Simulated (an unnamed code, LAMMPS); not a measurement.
# Glassy CaAl2Si6O16 (100 atoms): where an added charge goes

Does an extra electron or hole in glassy CaAl2Si6O16 (100 atoms) stay spread out, or do the atoms trap it?

Main program and level: unnamed code; Kohn-Sham DFT, PBE, PAW (set soft_2), plane waves.

### 1. Set-up

The cell holds 100 atoms: 8 Al, 4 Ca, 64 O and 24 Si. Its edges and angles: a = 10.970 Å, b = 10.970 Å, c = 10.970 Å, α = 90.0°, β = 90.0°, γ = 90.0°. 100 atoms (8 Al, 4 Ca, 64 O, 24 Si) placed at random at 2.61 g/cm³, melted at 4500 K for 20 ps at fixed volume with the Morse and Coulomb pair potential with partial charges (Pedone, Malavasi, Menziani, Cormack and Segre, J. Phys. Chem. B 110, 11780 (2006)). Quenched from 4500 K to 300 K at 10 K/ps and fixed volume, held 5 ps.

What the set-up can't give: The quench rate of 10 K/ps is many orders above laboratory rates, so the cell is likely richer in defects and strain than a real sample. The network of bonds at the start is that of the classical potential that made the cell, and needn't be the one that DFT or experiment would give. Sampling is at Γ alone, for a cell whose shortest periodic width is 11 Å.

### 2. Single point at the start

The forces at the start show how far the geometry lies from a minimum of this functional.

input.yaml

```yaml
crystal:
  lattice:
    - [10.9699, 0.0, 0.0]
    - [0.0, 10.9699, 0.0]
    - [0.0, 0.0, 10.9699]
  atoms:
    - { symbol: Al, position: [0.64961, 0.27478, 0.15572] }
    - { symbol: Al, position: [0.53297, 0.22148, 0.69209] }
    - { symbol: Al, position: [0.28494, 0.03199, 0.46423] }
    - { symbol: Al, position: [0.84526, 0.44502, 0.06755] }
    - { symbol: Al, position: [0.30682, 0.67847, 0.80891] }
    - { symbol: Al, position: [0.94315, 0.6983, 0.30815] }
    - { symbol: Al, position: [0.19034, 0.82146, 0.57902] }
    - { symbol: Al, position: [0.74094, 0.7768, 0.77883] }
    - { symbol: Ca, position: [0.62987, 0.59988, 0.93959] }
    - { symbol: Ca, position: [0.40389, 0.38773, 0.89335] }
    - { symbol: Ca, position: [0.02447, 0.43398, 0.30529] }
    - { symbol: Ca, position: [0.26575, 0.95957, 0.84963] }
    - { symbol: O, position: [0.69223, 0.92385, 0.16002] }
    - { symbol: O, position: [0.21289, 0.37096, 0.55019] }
    - { symbol: O, position: [0.59175, 0.2423, 0.54709] }
    - { symbol: O, position: [0.0392, 0.77213, 0.58251] }
    - { symbol: O, position: [0.42743, 0.95552, 0.47473] }
    - { symbol: O, position: [0.82051, 0.23318, 0.80614] }
    - { symbol: O, position: [0.61782, 0.86107, 0.84531] }
    - { symbol: O, position: [0.82614, 0.8252, 0.65862] }
    - { symbol: O, position: [0.56684, 0.78644, 0.58451] }
    - { symbol: O, position: [0.17615, 0.98796, 0.5946] }
    - { symbol: O, position: [0.98922, 0.05304, 0.75646] }
    - { symbol: O, position: [0.02025, 0.58071, 0.87808] }
    - { symbol: O, position: [0.13897, 0.19511, 0.14637] }
    - { symbol: O, position: [0.86381, 0.61474, 0.5528] }
    - { symbol: O, position: [0.74668, 0.16174, 0.10826] }
    - { symbol: O, position: [0.91743, 0.98969, 0.0902] }
    - { symbol: O, position: [0.68932, 0.68248, 0.18215] }
    - { symbol: O, position: [0.24042, 0.54116, 0.83923] }
    - { symbol: O, position: [0.72135, 0.43213, 0.15878] }
    - { symbol: O, position: [0.73344, 0.41343, 0.4765] }
    - { symbol: O, position: [0.80073, 0.18697, 0.46671] }
    - { symbol: O, position: [0.52144, 0.56339, 0.54427] }
    - { symbol: O, position: [0.84074, 0.56458, 0.30896] }
    - { symbol: O, position: [0.41956, 0.38717, 0.43462] }
    - { symbol: O, position: [0.12296, 0.374, 0.97777] }
    - { symbol: O, position: [0.00207, 0.80308, 0.20328] }
    - { symbol: O, position: [0.35323, 0.60534, 0.37464] }
    - { symbol: O, position: [0.57481, 0.53384, 0.31046] }
    - { symbol: O, position: [0.44229, 0.63623, 0.75686] }
    - { symbol: O, position: [0.19988, 0.04322, 0.3215] }
    - { symbol: O, position: [0.81787, 0.71678, 0.90463] }
    - { symbol: O, position: [0.36235, 0.10386, 0.15076] }
    - { symbol: O, position: [0.33094, 0.75805, 0.95176] }
    - { symbol: O, position: [0.9074, 0.5948, 0.07713] }
    - { symbol: O, position: [0.82832, 0.0358, 0.30196] }
    - { symbol: O, position: [0.38738, 0.29021, 0.67286] }
    - { symbol: O, position: [0.26312, 0.78814, 0.70977] }
    - { symbol: O, position: [0.10523, 0.62564, 0.3352] }
    - { symbol: O, position: [0.57611, 0.82207, 0.34314] }
    - { symbol: O, position: [0.5198, 0.26907, 0.06852] }
    - { symbol: O, position: [0.44145, 0.5764, 0.0435] }
    - { symbol: O, position: [0.15684, 0.96721, 0.09636] }
    - { symbol: O, position: [0.22153, 0.79774, 0.42615] }
    - { symbol: O, position: [0.35972, 0.17745, 0.92744] }
    - { symbol: O, position: [0.56461, 0.07643, 0.75501] }
    - { symbol: O, position: [0.02771, 0.79771, 0.97514] }
    - { symbol: O, position: [0.3234, 0.1772, 0.496] }
    - { symbol: O, position: [0.99425, 0.17725, 0.95447] }
    - { symbol: O, position: [0.60194, 0.33726, 0.79077] }
    - { symbol: O, position: [0.06981, 0.20038, 0.6004] }
    - { symbol: O, position: [0.80016, 0.42292, 0.68738] }
    - { symbol: O, position: [0.63953, 0.24727, 0.31488] }
    - { symbol: O, position: [0.07818, 0.39101, 0.74699] }
    - { symbol: O, position: [0.49523, 0.78577, 0.12056] }
    - { symbol: O, position: [0.77899, 0.43477, 0.92323] }
    - { symbol: O, position: [0.87879, 0.79004, 0.41448] }
    - { symbol: O, position: [0.94055, 0.01482, 0.5197] }
    - { symbol: O, position: [0.95026, 0.34698, 0.11976] }
    - { symbol: O, position: [0.97706, 0.41331, 0.52905] }
    - { symbol: O, position: [0.78188, 0.02332, 0.8731] }
    - { symbol: O, position: [0.68207, 0.97783, 0.49095] }
    - { symbol: O, position: [0.28069, 0.70308, 0.18145] }
    - { symbol: O, position: [0.54137, 0.04171, 0.97819] }
    - { symbol: O, position: [0.67039, 0.63932, 0.73464] }
    - { symbol: Si, position: [0.74614, 0.36321, 0.79832] }
    - { symbol: Si, position: [0.89282, 0.11095, 0.8508] }
    [... 16 atom lines left out ...]
    - { symbol: Si, position: [0.37853, 0.70544, 0.07448] }
    - { symbol: Si, position: [0.08275, 0.34047, 0.60952] }
    - { symbol: Si, position: [0.23774, 0.69143, 0.32669] }
    - { symbol: Si, position: [0.04255, 0.05571, 0.61583] }
    - { symbol: Si, position: [0.2128, 0.07029, 0.18742] }
    - { symbol: Si, position: [0.90178, 0.76211, 0.55271] }
kpoints:
  mp_grid: { grid: [1, 1, 1] }
hamiltonian:
  xc: pbe
scf:
  occupations: { method: gaussian, width: 0.025 }
output:
  forces: true
```

Run with:

```bash
$ dft run input.yaml --threads 4 --pin off --max-ram 8192MiB --backend cpu --events-out ev --progress --plain --runs-dir out
```

Numbers of over 12 decimals in the logs are rounded to 6 here.

What it wrote:

```text
[...]
Pseudopotentials: kind: paw
Pseudopotential: Al, paw, valence charge 3, recommended cutoff 420 eV (normal), Al.paw
Pseudopotential: Ca, paw, valence charge 10, recommended cutoff 420 eV (normal), Ca.paw
Pseudopotential: O, paw, valence charge 6, recommended cutoff 420 eV (normal), O.paw
Pseudopotential: Si, paw, valence charge 4, recommended cutoff 420 eV (normal), Si.paw
[...]
Crystal: 100 atoms, lattice volume = 1320.104 Å³
Basis set: ecut = 420 eV, 25725 PW (Γ), exchange–correlation on 150×150×150 points (8 copies of the dense FFT grid, shifted against one another)
Bands: 372, of which v1, the nominal top of the filled ones, is band 272 counted from 1 (271 counted from 0)
Symmetry: 1 space group operations
Space group: P1 (ITA 1), of the structure as read, at distance tolerance 1.1e-4 Å
k-points: 1
[...]
Initial density: superposition of atomic densities (neutral atoms: chi_scale 0, normalization atom), corrected by the library's trained network
Initial wavefunctions: pseudopotential atomic-orbital guess
[...]
SCF iter   1: F=—  HF=-63252.546920 eV  |F-HF|=—  |Δ(HF+E_count)|=         —  Δρ=2.02e-3  dr2=6.02e-2  ethr=1.77e-3  ⟨swp⟩=8.0  Hψ=1960  notcnv=0  defer=50
preconditioner: auto → Resta (q_TF=auto, 2.354 Å⁻¹)  ε∞=3.2  [insulator: Δε(μ)=3.619 eV  Ē_g=15.777 eV  σ=0.025 eV  W_gap=1.00  n_scr=256 (ndim 8)  ℏωp=23.7 eV  f_vac=0.133  D(μ)=0.00/eV (n_scr^D=0)  ε∞_Penn≈3.2]
SCF iter   2: F=—  HF=-63252.569107 eV  |F-HF|=—  |Δ(HF+E_count)|=   2.22e-2  Δρ=1.10e-3  dr2=1.71e-2  ethr=1.11e-5  ⟨swp⟩=2.0  Hψ=702  notcnv=0  defer=91
SCF iter   3: F=—  HF=-63252.572718 eV  |F-HF|=—  |Δ(HF+E_count)|=   3.61e-3  Δρ=4.99e-4  dr2=4.18e-3  ethr=3.14e-6  ⟨swp⟩=3.0  Hψ=482  notcnv=0  defer=34
automatic band count: iteration 3 solves 315 bands in place of 372: the levels show a gap, and the empty bands left out lie too high to hold charge; the band table lists the bands solved (type scf.n_extra_bands for more)
SCF iter   4: F=—  HF=-63252.572527 eV  |F-HF|=—  |Δ(HF+E_count)|=   1.91e-4  Δρ=1.40e-4  dr2=3.38e-4  ethr=7.69e-7  ⟨swp⟩=2.0  Hψ=486  notcnv=0  defer=34
SCF iter   5: F=—  HF=-63252.572592 eV  |F-HF|=—  |Δ(HF+E_count)|=   6.50e-5  Δρ=6.26e-5  dr2=6.24e-5  ethr=6.20e-8  ⟨swp⟩=2.0  Hψ=479  notcnv=0  defer=34
SCF iter   6: F=—  HF=-63252.570783 eV  |F-HF|=—  |Δ(HF+E_count)|=   1.81e-3  Δρ=4.57e-5  dr2=2.22e-5  ethr=1.15e-8  ⟨swp⟩=2.0  Hψ=543  notcnv=0  defer=34
SCF iter   7: F=—  HF=-63252.570780 eV  |F-HF|=—  |Δ(HF+E_count)|=   3.32e-6  Δρ=1.11e-5  dr2=1.89e-6  ethr=4.09e-9  ⟨swp⟩=2.0  Hψ=500  notcnv=0  defer=34
SCF iter   8: F=—  HF=-63252.570780 eV  |F-HF|=—  |Δ(HF+E_count)|=   7.19e-7  Δρ=5.91e-6  dr2=4.05e-7  ethr=3.47e-10  ⟨swp⟩=2.0  Hψ=477  notcnv=0  defer=34
SCF iter   9: F=-63252.570780 eV  HF=-63252.570780 eV  |F-HF|=1.98e-8  |Δ(HF+E_count)|=   4.40e-8  Δρ=2.12e-6  dr2=5.63e-8  ethr=1.84e-11  ⟨swp⟩=5.0  Hψ=1062  notcnv=0
SCF 1 converged in 9 iterations: F = -63252.570780 eV  dr2 = 5.63e-8
[...]
SCF converged after 9 iterations
Free energy (F): -63252.570780 eV
Harris-Foulkes:  -63252.570780 eV  (|F-HF|=1.98e-8)
Internal energy: -63252.570780 eV  (E = F + TS)
E sigma→0 (E₀):  -63252.570780 eV
Fermi energy:    5.596086 eV
--- Per-component energies (eV) ---
[...]
Σ components = -63252.570780   (vs F -63252.570780, Δ=0.00e0)
--- Forces (eV/Å), atoms counted from 1 ---
  atom   1  Al     0.12000714    -0.37229808     2.28679894
  atom   2  Al     0.95781731    -0.17794177    -0.16722798
  atom   3  Al     1.31128175    -0.11903826    -1.73052330
  atom   4  Al     1.53961912     1.63435810    -2.62613540
[...]
atom 100  Si    -1.09957777    -1.53975210     1.30228753
  max |Σ_I F_I| component: 2.91e-5 eV/Å
```

It took 5.4 s on 4 threads of Intel Xeon 6975P-C (Granite Rapids), shared host; peak memory 1.8 GiB; 20 s of CPU time.

The r.m.s. force at the start is 1.5 eV/Å.

### 3. Relaxation

The atoms are relaxed in the fixed cell, aiming at the force tolerance of the input.

input.yaml

```yaml
crystal:
  lattice:
    - [10.9699, 0.0, 0.0]
    - [0.0, 10.9699, 0.0]
    - [0.0, 0.0, 10.9699]
  atoms:
    [... the 100 atom lines of step 2 ...]
kpoints:
  mp_grid: { grid: [1, 1, 1] }
hamiltonian:
  xc: pbe
scf:
  occupations: { method: gaussian, width: 0.025 }
output:
  forces: true
relax:
  f_tol: 0.05
  max_steps: 120
```

What it wrote:

```text
[...]
Crystal: 100 atoms, lattice volume = 1320.104 Å³
Basis set: ecut = 420 eV, 25725 PW (Γ), exchange–correlation on 150×150×150 points (8 copies of the dense FFT grid, shifted against one another)
Bands: 372, of which v1, the nominal top of the filled ones, is band 272 counted from 1 (271 counted from 0)
Symmetry: 1 space group operations
[...]
k-points: 1
[...]
SCF iter   1: F=—  HF=-63252.546919 eV  |F-HF|=—  |Δ(HF+E_count)|=         —  Δρ=2.02e-3  dr2=6.02e-2  ethr=1.77e-3  ⟨swp⟩=8.0  Hψ=1960  notcnv=0  defer=50
[...]
SCF iter   5: F=—  HF=-63252.570772 eV  |F-HF|=—  |Δ(HF+E_count)|=   2.33e-5  Δρ=6.29e-5  dr2=6.28e-5  ethr=6.20e-8  ⟨swp⟩=2.0  Hψ=479  notcnv=0  defer=91
SCF iter   6: F=-63252.570768 eV  HF=-63252.570783 eV  |F-HF|=1.46e-5  |Δ(HF+E_count)|=   1.15e-5  Δρ=4.52e-5  dr2=2.20e-5  ethr=1.15e-8  ⟨swp⟩=4.0  Hψ=1114  notcnv=0
SCF 1 converged in 6 iterations: F = -63252.570768 eV  dr2 = 2.20e-5
[...]
relax step   1: F+E_penalty+E_count = -63252.57076847 eV  Δ(F+E_penalty+E_count) = +0.000e0 eV  max|allowed force component| = 4.999e0 eV/Å  Δτ_max = 0.0000 Å  (6 SCF iters, dr2 threshold 6.25e-5 eV, accepted)
[...]
relax step   2: F+E_penalty+E_count = -63256.92915117 eV  Δ(F+E_penalty+E_count) = -4.358e0 eV  max|allowed force component| = 2.559e0 eV/Å  Δτ_max = 0.1948 Å  (6 SCF iters, dr2 threshold 1.00e-4 eV, accepted)
[...]
relax step   3: F+E_penalty+E_count = -63260.21769649 eV  Δ(F+E_penalty+E_count) = -3.289e0 eV  max|allowed force component| = 5.883e-1 eV/Å  Δτ_max = 0.1938 Å  (7 SCF iters, dr2 threshold 1.00e-4 eV, accepted)
relax step   4: F+E_penalty+E_count = -63260.59428788 eV  Δ(F+E_penalty+E_count) = -3.766e-1 eV  max|allowed force component| = 5.069e-1 eV/Å  Δτ_max = 0.2000 Å  (7 SCF iters, dr2 threshold 2.16e-5 eV, accepted)
relax step   5: F+E_penalty+E_count = -63260.85211629 eV  Δ(F+E_penalty+E_count) = -2.578e-1 eV  max|allowed force component| = 4.253e-1 eV/Å  Δτ_max = 0.1707 Å  (7 SCF iters, dr2 threshold 1.61e-5 eV, accepted)
relax step   6: F+E_penalty+E_count = -63260.98956944 eV  Δ(F+E_penalty+E_count) = -1.375e-1 eV  max|allowed force component| = 3.710e-1 eV/Å  Δτ_max = 0.2000 Å  (6 SCF iters, dr2 threshold 1.00e-4 eV, accepted)
relax step   7: F+E_penalty+E_count = -63261.06596986 eV  Δ(F+E_penalty+E_count) = -7.640e-2 eV  max|allowed force component| = 1.917e-1 eV/Å  Δτ_max = 0.0880 Å  (5 SCF iters, dr2 threshold 9.69e-5 eV, accepted)
relax step   8: F+E_penalty+E_count = -63261.13297523 eV  Δ(F+E_penalty+E_count) = -6.701e-2 eV  max|allowed force component| = 3.395e-1 eV/Å  Δτ_max = 0.2000 Å  (7 SCF iters, dr2 threshold 9.81e-6 eV, accepted)
relax step   9: F+E_penalty+E_count = -63261.16372101 eV  Δ(F+E_penalty+E_count) = -3.075e-2 eV  max|allowed force component| = 1.635e-1 eV/Å  Δτ_max = 0.1033 Å  (6 SCF iters, dr2 threshold 3.08e-5 eV, accepted)
relax step  10: F+E_penalty+E_count = -63261.19467345 eV  Δ(F+E_penalty+E_count) = -3.095e-2 eV  max|allowed force component| = 1.776e-1 eV/Å  Δτ_max = 0.2000 Å  (7 SCF iters, dr2 threshold 6.20e-6 eV, accepted)
relax step  11: F+E_penalty+E_count = -63261.21236731 eV  Δ(F+E_penalty+E_count) = -1.769e-2 eV  max|allowed force component| = 8.373e-2 eV/Å  Δτ_max = 0.1071 Å  (7 SCF iters, dr2 threshold 7.31e-6 eV, accepted)
relax step  12: F+E_penalty+E_count = -63261.18342134 eV  Δ(F+E_penalty+E_count) = +2.895e-2 eV  max|allowed force component| = 2.880e-1 eV/Å  Δτ_max = 0.1495 Å  (9 SCF iters, rejected (line search))
relax step  13: F+E_penalty+E_count = -63261.21977887 eV  Δ(F+E_penalty+E_count) = -7.412e-3 eV  max|allowed force component| = 1.647e-1 eV/Å  Δτ_max = 0.0747 Å  (9 SCF iters, accepted)
relax step  14: F+E_penalty+E_count = -63261.22711908 eV  Δ(F+E_penalty+E_count) = -7.340e-3 eV  max|allowed force component| = 6.020e-2 eV/Å  Δτ_max = 0.0676 Å  (6 SCF iters, dr2 threshold 6.04e-6 eV, accepted)
relax step  15: F+E_penalty+E_count = -63261.22831164 eV  Δ(F+E_penalty+E_count) = -1.193e-3 eV  max|allowed force component| = 6.797e-2 eV/Å  Δτ_max = 0.0295 Å  (8 SCF iters, accepted)
[...]
relax step  16: F+E_penalty+E_count = -63261.23013796 eV  Δ(F+E_penalty+E_count) = -1.826e-3 eV  max|allowed force component| = 1.875e-2 eV/Å  Δτ_max = 0.0099 Å  (7 SCF iters, accepted)
SCF converged after 7 iterations
Free energy (F): -63261.230138 eV
[...]
Internal energy: -63261.230138 eV  (E = F + TS)
E sigma→0 (E₀):  -63261.230138 eV
Fermi energy:    5.611146 eV
[...]
Σ components = -63261.230138   (vs F -63261.230138, Δ=0.00e0)
--- Forces (eV/Å), atoms counted from 1 ---
  atom   1  Al    -0.00518110    -0.00344901     0.00083210
  atom   2  Al     0.00723190     0.00103141     0.00122472
  atom   3  Al     0.00175651    -0.00082436     0.00004344
  atom   4  Al    -0.00157435     0.00865941    -0.01212302
[...]
atom 100  Si     0.00013694    -0.00462205    -0.01566021
  max |Σ_I F_I| component: 1.34e-4 eV/Å
--- Relaxed structure (16 steps of the walk, 15 accepted, 0 SCFs on fresh bases) ---
  F+E_penalty+E_count = -63261.23013796 eV   max|allowed force component| = 1.875e-2 eV/Å
  atoms:
    - { symbol: Al, position: [0.641636, 0.271317, 0.168168] }
    - { symbol: Al, position: [0.538817, 0.226868, 0.704818] }
    - { symbol: Al, position: [0.284608, 0.033941, 0.448495] }
    - { symbol: Al, position: [0.857765, 0.446666, 0.074577] }
[...]
- { symbol: Si, position: [0.909205, 0.743842, 0.557341] }
```

Run time: 72 s. Hardware: 4 threads; peak memory 1.8 GiB.

The relaxation converged after 16 steps, 8.66 eV below its start, with a largest force component of 0.019 eV/Å.

(Part 1 of 4 ends here.)

[Logs are printed without paths, hosts, clocks, repeated set-up lines and the standing remarks that a program may print on its own settings, such as how far it seeks lower states.]

[Hosts, paths, dates, database ids (printed as entryN), source tags and the programs' standing remarks are cut or masked in the printed files.]
